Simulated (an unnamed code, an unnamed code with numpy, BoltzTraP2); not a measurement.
# Carriers in GaN, part 2 of 2

Wanted: the gap, valleys, effective masses and constant-relaxation-time transport of GaN.

unnamed code; DFT PBEsol, scalar-relativistic, plane waves, PAW.

So far, gap on the ground-state mesh (eV): 1.66 in steps 2, 3 and 5.

### 6. Transport from the interpolated bands

Boltzmann transport with one relaxation time: doping only moves the chemical potential, and τ drops out of the Seebeck and Hall coefficients.

This step: DFT PBEsol, scalar-relativistic, plane waves, PAW (unnamed code with numpy post-processing).

Numbers from this step:

- hole density-of-states mass at 300 K: 2.88 m_e, all valleys
- electron density-of-states mass at 300 K: 0.153 m_e, all valleys; rough where light
- gap used: 1.665 eV

Rigid bands, constant relaxation time; rows that the mesh does not resolve are left out; x, y and z agree. Transport, by row, the first 40 of 44 rows:

```csv
T (K),"doping (cm^-3, + holes)",mu - E_VBM (eV),S x (uV/K),sigma/tau x (1/(Ω m s)),kappa_e/tau x (W/(m K s)),S² sigma/tau x (W/(m K² s)),"R_H, B along z (cm³/C)",Lorenz number (1e-8 V²/K²),conductivity mass (m_e),minority/majority carriers,mean S with tau ~ 1/DOS (uV/K)
300,-1.00e21,2.91,-9.8,6.25e19,4.60e14,6.02e9,-0.00615,2.45,0.451,1.60e-50,0.3
300,-3.00e20,2.38,-14.5,2.72e19,2.00e14,5.70e9,-0.0208,2.46,0.311,4.20e-41,-0.3
300,-1.00e20,2.068,-26.2,1.18e19,8.66e13,8.09e9,-0.0628,2.45,0.239,2.20e-35,-8.2
300,-3.00e19,1.865,-52.7,4.28e18,2.97e13,1.19e10,-0.208,2.32,0.198,1.90e-31,-22.5
300,-1.00e18,1.66,-255.9,1.72e17,9.74e11,1.13e10,-6.24,1.88,0.164,1.60e-26,-207.5
300,-1.00e17,1.595,-449.3,1.74e16,9.61e10,3.51e9,-62.5,1.84,0.162,2.00e-24,-401.3
300,1.00e17,0.1838,835.4,3.12e15,1.63e10,2.18e9,64.4,1.74,0.903,2.00e-24,793.3
300,1.00e18,0.1242,637,3.12e16,1.63e11,1.27e10,6.44,1.74,0.903,2.00e-26,595
300,3.00e18,0.0957,542.4,9.36e16,4.88e11,2.75e10,2.14,1.74,0.903,2.20e-27,500.5
300,1.00e19,0.0641,438.9,3.12e17,1.63e12,6.01e10,0.642,1.74,0.902,1.90e-28,397.6
300,3.00e19,0.0343,344.9,9.38e17,4.94e12,1.12e11,0.213,1.75,0.901,2.00e-29,305
300,1.00e20,-0.0015,243.5,3.14e18,1.69e13,1.86e11,0.0627,1.8,0.898,1.50e-30,207.4
300,3.00e20,-0.0431,156.3,9.38e18,5.44e13,2.29e11,0.0202,1.93,0.901,1.00e-31,125.1
300,1.00e21,-0.1183,81.8,3.03e19,2.00e14,2.03e11,0.00574,2.2,0.931,1.70e-33,56.9
600,-3.00e20,2.374,-30,2.70e19,3.91e14,2.43e10,-0.0208,2.41,0.313,1.40e-20,-4.1
600,-1.00e20,2.06,-52.7,1.17e19,1.62e14,3.24e10,-0.0628,2.32,0.241,1.80e-17,-16.5
600,-3.00e19,1.852,-100.5,4.14e18,5.33e13,4.18e10,-0.21,2.14,0.204,3.30e-15,-49.8
600,-1.00e19,1.738,-167.2,1.50e18,1.79e13,4.19e10,-0.629,1.99,0.188,9.00e-14,-101.1
600,-3.00e18,1.653,-258,4.67e17,5.31e12,3.11e10,-2.1,1.89,0.181,1.60e-12,-190.9
600,-1.00e18,1.589,-348.6,1.58e17,1.76e12,1.92e10,-6.29,1.86,0.179,1.60e-11,-281.9
600,-1.00e17,1.467,-545.1,1.59e16,1.76e11,4.71e9,-62.9,1.84,0.178,1.70e-9,-478.7
600,1.00e17,0.4232,918.6,3.06e15,3.26e10,2.58e9,59.4,1.78,0.921,1.70e-9,877.6
600,1.00e18,0.3041,720.2,3.06e16,3.26e11,1.59e10,5.94,1.78,0.921,1.70e-11,679.2
600,3.00e18,0.2472,625.6,9.18e16,9.78e11,3.59e10,1.98,1.78,0.921,1.90e-12,584.6
600,1.00e19,0.1846,521.9,3.06e17,3.26e12,8.33e10,0.594,1.78,0.922,1.70e-13,481
600,3.00e19,0.1268,427.6,9.17e17,9.82e12,1.68e11,0.198,1.79,0.922,1.90e-14,386.9
600,1.00e20,0.0611,325.1,3.05e18,3.31e13,3.23e11,0.059,1.81,0.923,1.60e-15,285.1
600,3.00e20,-0.0055,234,9.11e18,1.02e14,4.99e11,0.0194,1.86,0.928,1.40e-16,195.6
600,1.00e21,-0.1011,143.2,2.98e19,3.57e14,6.11e11,0.00562,2,0.946,6.80e-18,108.9
900,-3.00e20,2.365,-45.2,2.68e19,5.68e14,5.46e10,-0.0209,2.36,0.316,1.30e-13,-8.2
900,-1.00e20,2.046,-78.2,1.14e19,2.27e14,6.97e10,-0.0632,2.21,0.247,2.30e-11,-29.3
900,-3.00e19,1.828,-140.5,3.97e18,7.25e13,7.84e10,-0.211,2.03,0.213,1.30e-9,-78.5
900,-1.00e19,1.697,-217.3,1.41e18,2.44e13,6.67e10,-0.634,1.92,0.2,2.10e-8,-146.6
900,-3.00e18,1.586,-313.6,4.35e17,7.30e12,4.28e10,-2.11,1.86,0.194,2.90e-7,-241
900,-1.00e18,1.496,-406,1.46e17,2.43e12,2.41e10,-6.34,1.85,0.193,2.80e-6,-333
900,-1.00e17,1.315,-603.2,1.47e16,2.47e11,5.35e9,-63.4,1.87,0.192,2.90e-4,-530.3
900,1.00e17,0.6827,966.7,2.99e15,6.82e10,2.79e9,56.4,2.54,0.943,2.90e-4,694.1
900,1.00e18,0.5041,771.5,2.98e16,4.85e11,1.78e10,5.7,1.81,0.945,2.90e-6,725.9
900,3.00e18,0.4188,676.9,8.95e16,1.45e12,4.10e10,1.9,1.8,0.945,3.20e-7,633.4
900,1.00e19,0.3251,573.2,2.98e17,4.84e12,9.80e10,0.57,1.8,0.945,2.90e-8,530
```

Mean of the diagonal. The Seebeck coefficient by p-type doping:

```csv
p-type doping (cm^-3),300 K (μV/K),600 K (μV/K),900 K (μV/K)
1.0e17,835,919,967
1.0e18,637,720,772
3.0e18,542,626,677
1.0e19,439,522,573
3.0e19,345,428,479
1.0e20,244,325,376
3.0e20,156,234,283
1.0e21,81.8,143,187
```

The density of states by energy, zero at the valence-band maximum; read off at these points:

```csv
energy (eV),density of states (states/eV/cell)
-1.5,1.34
-1.4,1.39
-1.3,1.32
-1.2,1.35
-1.1,1.43
-1.0,1.41
-0.9,1.10
-0.8,0.896
-0.7,0.769
-0.6,0.731
-0.5,0.614
-0.4,0.516
-0.3,0.433
-0.2,0.367
-0.1,0.234
0.0,0.02
0.1,0
0.2,0
0.3,0
0.4,0
0.5,0
0.6,0
0.7,0
0.8,0
0.9,0
1.0,0
1.1,0
1.2,0
1.3,0
1.4,0
1.5,0
1.6,0
1.7,0.00300
1.8,0.004
1.9,0.00700
2.0,0.004
2.1,0.017
2.2,0.015
2.3,0.0180
2.4,0.021
2.5,0.026
2.6,0.028
2.7,0.031
2.8,0.0350
2.9,0.0350
3.0,0.057
3.1,0.062
```

Settings: bands on 24×24×24 points, 2526 star functions (5 a point), sums on 120×120×120; no shift of the gap.

The thermal density-of-states mass of electrons, 0.15 mₑ, agrees with 0.15 mₑ from the curvature and the valley count.

### 7. BoltzTraP2

BoltzTraP2 reads the same dense bands, as an independent check.

This step: DFT PBEsol, scalar-relativistic, plane waves, PAW; rigid bands, constant relaxation time (BoltzTraP2 26.3.1).

Command:

```bash
$ btp2 -vv -n 4 interpolate -m 8 -e -0.2 -E 0.2 boltztrap.boltztrap
$ btp2 -vv -n 4 integrate interpolation.bt2 300:1000:300
```

Numbers of over 12 decimals in the logs are rounded to 6 here.

The program printed:

```text
[... loader messages cut ...]
INFO    │ successfully loaded a VASP calculation
INFO    │ Fermi energy: 0.380055
INFO    │ Number of independent second-order linear response tensors: 1
INFO    │ Nvalence (before BANDANA) = 18.0
INFO    │ BANDANA output
INFO    │ 6 0.088200 0.349467 True
INFO    │ 7 0.187996 0.349467 True
INFO    │ 8 0.213713 0.349467 True
INFO    │ 9 0.410641 0.598349 True
INFO    │ Nvalence (after BANDANA chops off low and high lying bands) = 6.0
INFO    │ there are 413 irreducible k points in the input
INFO    │ 3304 irreducible k points have been requested
INFO    │ 48 unique rotations
INFO    │ 158592 total k points in the sphere
INFO    │ 3742 irreducible k points have been generated
INFO    │ the interpolation took 2.84 s
INFO    │ about to save the results to <dir>
INFO    │ saving the results took 0.241 s
INFO    │ successfully loaded a BT2 calculation
INFO    │ Fermi energy: 0.380055
INFO    │ sucessfully loaded interpolation.bt2
INFO    │ rebuilding the bands took 2.97 s
INFO    │ computing the DOS took 1.26 s
INFO    │ smoothing the DOS took 0.000667 s
INFO    │ Temperatures: [300. 600. 900.]
INFO    │ Fermi level from DFT: 0.380055
INFO    │ Refined Fermi level: 0.380191
INFO    │ Intrinsic chemical potential for each T: [0.38019089 0.38019089 0.38019089]
INFO    │ Chemical potentials: [0.11465472 0.11512932 0.11560391 0.11607851 0.11655311 0.1170277
INFO    │  ...
INFO    │ computing the FD moments took 0.318 s
INFO    │ trace output file: interpolation.trace
INFO    │ conductivity/seebeck output file: interpolation.condtens
INFO    │ Hall coefficient output file: interpolation.halltens
INFO    │ JSON output file: interpolation.btj
```

Elapsed: 12 s, on 4 threads of Intel Xeon Platinum 8488C (Sapphire Rapids), shared host; peak memory 0.79 GiB.

Resolved: 1.6 or more steps of the interpolation mesh to the thermal or Fermi wavevector, and some 400 points in the thermal shell; interpolated between the rows of .condtens and .halltens to the stated doping; x, y and z agree. Transport, by row:

```csv
T (K),"doping (cm^-3, + holes)",mu - E_VBM (eV),S x (uV/K),sigma/tau x (1/(Ω m s)),kappa_e/tau x (W/(m K s)),"R_H xyz, B along z (cm³/C)",resolved by the mesh
300,-1.00e21,2.91,-2.9,6.32e19,4.59e14,-0.00611,yes
300,-3.00e20,2.381,-13.4,2.66e19,2.08e14,-0.0213,yes
300,-1.00e20,2.067,-19.4,1.24e19,7.99e13,-0.0601,no
300,-3.00e19,1.868,-51.9,4.22e18,3.12e13,-0.211,no
300,-1.00e19,1.763,-88.9,1.51e18,1.08e13,-0.658,no
300,-1.00e18,1.661,-254.7,1.79e17,9.32e11,-5.98,no
300,1.00e18,0.1237,638.2,3.16e16,1.61e11,6.52,yes
300,1.00e19,0.0636,440.1,3.16e17,1.62e12,0.651,yes
300,3.00e19,0.0338,345.9,9.51e17,4.92e12,0.216,yes
300,1.00e20,-0.0021,244.1,3.18e18,1.69e13,0.0638,yes
300,3.00e20,-0.0435,156.1,9.51e18,5.43e13,0.0205,yes
300,1.00e21,-0.1182,82,3.03e19,2.01e14,0.00567,yes
600,-1.00e21,2.906,-17.8,6.27e19,9.12e14,-0.00613,yes
600,-3.00e20,2.376,-30.3,2.70e19,3.90e14,-0.0208,yes
600,-1.00e20,2.06,-51.8,1.17e19,1.62e14,-0.0626,yes
600,-3.00e19,1.854,-102.9,4.16e18,5.32e13,-0.208,no
600,-1.00e19,1.739,-167.3,1.48e18,1.83e13,-0.637,no
600,-1.00e18,1.59,-346.6,1.58e17,1.79e12,-6.28,no
600,1.00e18,0.3038,719.8,3.08e16,3.23e11,5.99,yes
600,1.00e19,0.1844,521.7,3.08e17,3.25e12,0.599,yes
600,3.00e19,0.1266,427.3,9.23e17,9.80e12,0.199,yes
600,1.00e20,0.0609,324.8,3.07e18,3.30e13,0.0594,yes
600,3.00e20,-0.0056,233.6,9.15e18,1.02e14,0.0195,yes
600,1.00e21,-0.1009,142.8,2.98e19,3.57e14,0.00561,yes
900,-1.00e21,2.898,-28,6.23e19,1.38e15,-0.00616,yes
900,-3.00e20,2.366,-45.6,2.67e19,5.69e14,-0.021,yes
900,-1.00e20,2.046,-77.5,1.14e19,2.27e14,-0.063,yes
900,-3.00e19,1.829,-141.7,3.99e18,7.21e13,-0.21,no
900,-1.00e19,1.698,-218.1,1.41e18,2.45e13,-0.635,yes
900,-1.00e18,1.497,-405.8,1.46e17,2.46e12,-6.34,yes
900,1.00e18,0.504,770.9,2.99e16,4.80e11,5.72,yes
900,1.00e19,0.3251,572.8,2.99e17,4.83e12,0.572,yes
900,3.00e19,0.239,478.4,8.97e17,1.45e13,0.19,yes
900,1.00e20,0.1429,375.4,2.98e18,4.87e13,0.0569,yes
900,3.00e20,0.0497,283,8.91e18,1.48e14,0.0188,yes
900,1.00e21,-0.0712,187.1,2.92e19,5.10e14,0.0055,yes
```

Where its mesh resolves the carriers it lies within 7 µV/K of the own sums, in the mean over directions.

### 8. Transport again, with the gap or the interpolation changed

Another number of star functions tests whether the interpolation has settled.

This step: DFT PBEsol, scalar-relativistic, plane waves, PAW (unnamed code with numpy post-processing).

Numbers from this step:

| Property | Result |
| --- | --- |
| hole density-of-states mass at 300 K | 2.89 m_e, all valleys |
| electron density-of-states mass at 300 K | 0.155 m_e, all valleys; rough where light |

Mean of the diagonal. Seebeck coefficient against n-type doping:

```csv
n-type doping (cm^-3),300 K (μV/K),600 K (μV/K),900 K (μV/K)
1.0e17,-,-545,-603
1.0e18,-,-349,-406
3.0e18,-,-258,-313
1.0e19,-,-,-217
3.0e19,-,-99.9,-140
1.0e20,-26.2,-52.7,-78.1
3.0e20,-16.1,-29.9,-45.2
1.0e21,-7.3,-,-
```

Mean of the diagonal. Seebeck coefficient against p-type doping:

```csv
p-type doping (cm^-3),300 K (μV/K),600 K (μV/K),900 K (μV/K)
1.0e17,835,918,966
1.0e18,636,720,771
3.0e18,542,625,676
1.0e19,438,521,573
3.0e19,344,427,478
1.0e20,243,325,375
3.0e20,156,234,283
1.0e21,81.7,143,187
```

Settings: bands on 24×24×24 points, 1067 star functions (2 a point), sums on 105×105×105; no shift of the gap.

For p-type 1e18 cm⁻³ at 900 K the Seebeck coefficient goes from 772 to 771 µV/K.

### 9. Summary of results

* gap: 1.665 eV, direct
* valence-band maximum: Γ
* conduction-band minimum: Γ
* electron masses (mₑ): 0.151, 0.151, 0.151
* hole masses along [100], from the top branch down (mₑ): 0.868, 0.868, 0.155
* hole masses along [111], from the top branch down (mₑ): 1.96, 1.96, 0.129
* Seebeck coefficient at 300 K, p-type 1e19 cm⁻³ (x, y, z): 439, 439, 439 µV/K

**Reading.** GaN has a direct gap of 1.66 eV at this level, from Γ to Γ, with conductivity masses of 0.15 mₑ (from the curvature) for electrons and 0.90 mₑ (thermal average) for holes. The conduction valley is nearly isotropic. The valence top is 3-fold degenerate, so holes have several branches whose masses depend on direction. Spin–orbit coupling, left out here, would split a branch off, which lowers the hole density of states and the p-type Seebeck coefficient. At 1e20 cm⁻³ and 300 K the power factor over τ is larger for holes, by a factor of 23; equal relaxation times are assumed, which favours heavy bands. BoltzTraP2 and the finer own interpolation differ by 0 µV/K in the median over 26 shared points, 7 at most. In a two-band k·p picture mₑ/m* = 1 + E_P/E_g, which gives a Kane energy of 9 eV: the mass scales with the gap, so a level that opens the gap makes the electrons heavier. Between 1e17 and 1e18 cm⁻³ the Seebeck coefficient of holes falls by 198 µV/K, the (k/e) ln 10 = 198 µV/K a decade of a non-degenerate gas. Semilocal functionals usually give gaps that are too small, and light masses that are too light along with them. Spin–orbit coupling is left out, which can shift and split bands of the heavier elements. The cell is held at the given size, where this functional leaves a pressure of -1.1 GPa; gaps, masses and elastic constants belong to that cell.

[Launcher and loader lines and one remark on files are left out of these logs.]

[Logs are printed without paths, hosts, clocks, repeated set-up lines and the standing remarks that a program may print on its own settings, such as how far it seeks lower states.]

[Hosts, paths, dates, database ids (printed as entryN), source tags and the programs' standing remarks are cut or masked in the printed files.]
